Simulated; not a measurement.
## HfC (Fm-3m): free strain along [111] against strain, fitted and tested on a withheld row

The database entry behind the starting cell differs from later determinations by our own check (about 0.2 % long), so it need not match the best structure at ambient conditions.

System: HfC (Fm-3m), 1 C and 1 Hf in the cell. From the study “HfC (Fm-3m): modes against biaxial strain in the (111) plane”.

Method: DFT PBEsol, scalar-relativistic, plane waves, PAW; PAW set soft_1. Settings shared by all rows: cutoff 420 eV, 16×16×16 k-mesh. Spin-orbit coupling is left out, which can matter for the heavy elements here. The PAW files were made for PBE; the program adapts parts of them to the functional of the run, but their partial waves stay those of PBE, an approximation that was not tested in this session. Only the zone centre was solved, so an instability at another wavevector cannot show here.

Stress is positive in compression; energies are extrapolated to zero smearing, and E0 is that at rest; the edges not held and the atoms are relaxed in each cell; all runs use 16×16×16 k points and Methfessel-Paxton smearing of 0.2 eV.

Computed values, one withheld:

| strain (%) | free strain along [111] (%) |
| --- | --- |
| -4 | 2.244 |
| -3 | ? |
| -2 | 1.123 |
| -1 | 0.563 |
| 0 | 0.000 |
| 1 | -0.566 |
| 2 | -1.125 |
| 3 | -1.669 |
| 4 | -2.203 |

Q: Fit the rows given and predict the free strain along [111] at strain = -3 %.

**Law.** A free edge answers a strain in proportion at first, so a cubic holds the ratio and its change. In symbols, y = c0 + c1 x + c2 x² + c3 x³, both in %, with free strain along [111] in %.

**Fit.** Least squares on 8 rows gives c0 = -0.003602, c1 = -0.56431, c2 = 0.0014605 and c3 = 5.2818e-4.

| strain (%) | computed | fit | computed − fit |
| --- | --- | --- | --- |
| -4 | 2.244 | 2.2432 | 0.0008 |
| -2 | 1.123 | 1.1266 | -0.0036 |
| -1 | 0.563 | 0.5616 | 0.0014 |
| 0 | 0.000 | -0.0036 | 0.0036 |
| 1 | -0.566 | -0.5659 | -0.0001 |
| 2 | -1.125 | -1.1222 | -0.0028 |
| 3 | -1.669 | -1.6691 | 0.0001 |
| 4 | -2.203 | -2.2037 | 0.0007 |

At zero strain the ratio is −c1 = 0.564, the biaxial relaxation ratio of this plane.

**Prediction.** At strain = -3 % the law predicts 1.6882 %. The computed value is 1.680 %, 0.0082 below the prediction (0.5 % of it). The row lies between fitted rows, so this is an interpolation. The miss is 3.8 times the rms residual of the fit, 0.0022.

Measured cost of this study's runs, whether or not they are used above (PBEsol, HfC, 2 atoms, k-mesh 16×16×16, cutoff 420 eV), all on 4 threads of Intel Xeon at 2.50GHz (Skylake/Cascade Lake), shared host:

| run | runs | wall time |
| --- | --- | --- |
| cell relaxation | 10 | 16 to 57 s each |
| DFPT phonons | 9 | 41 s to 1.7 min each |

[Hosts, paths, dates, database ids (printed as entryN), source tags and the programs' standing remarks are cut or masked in the printed files.]
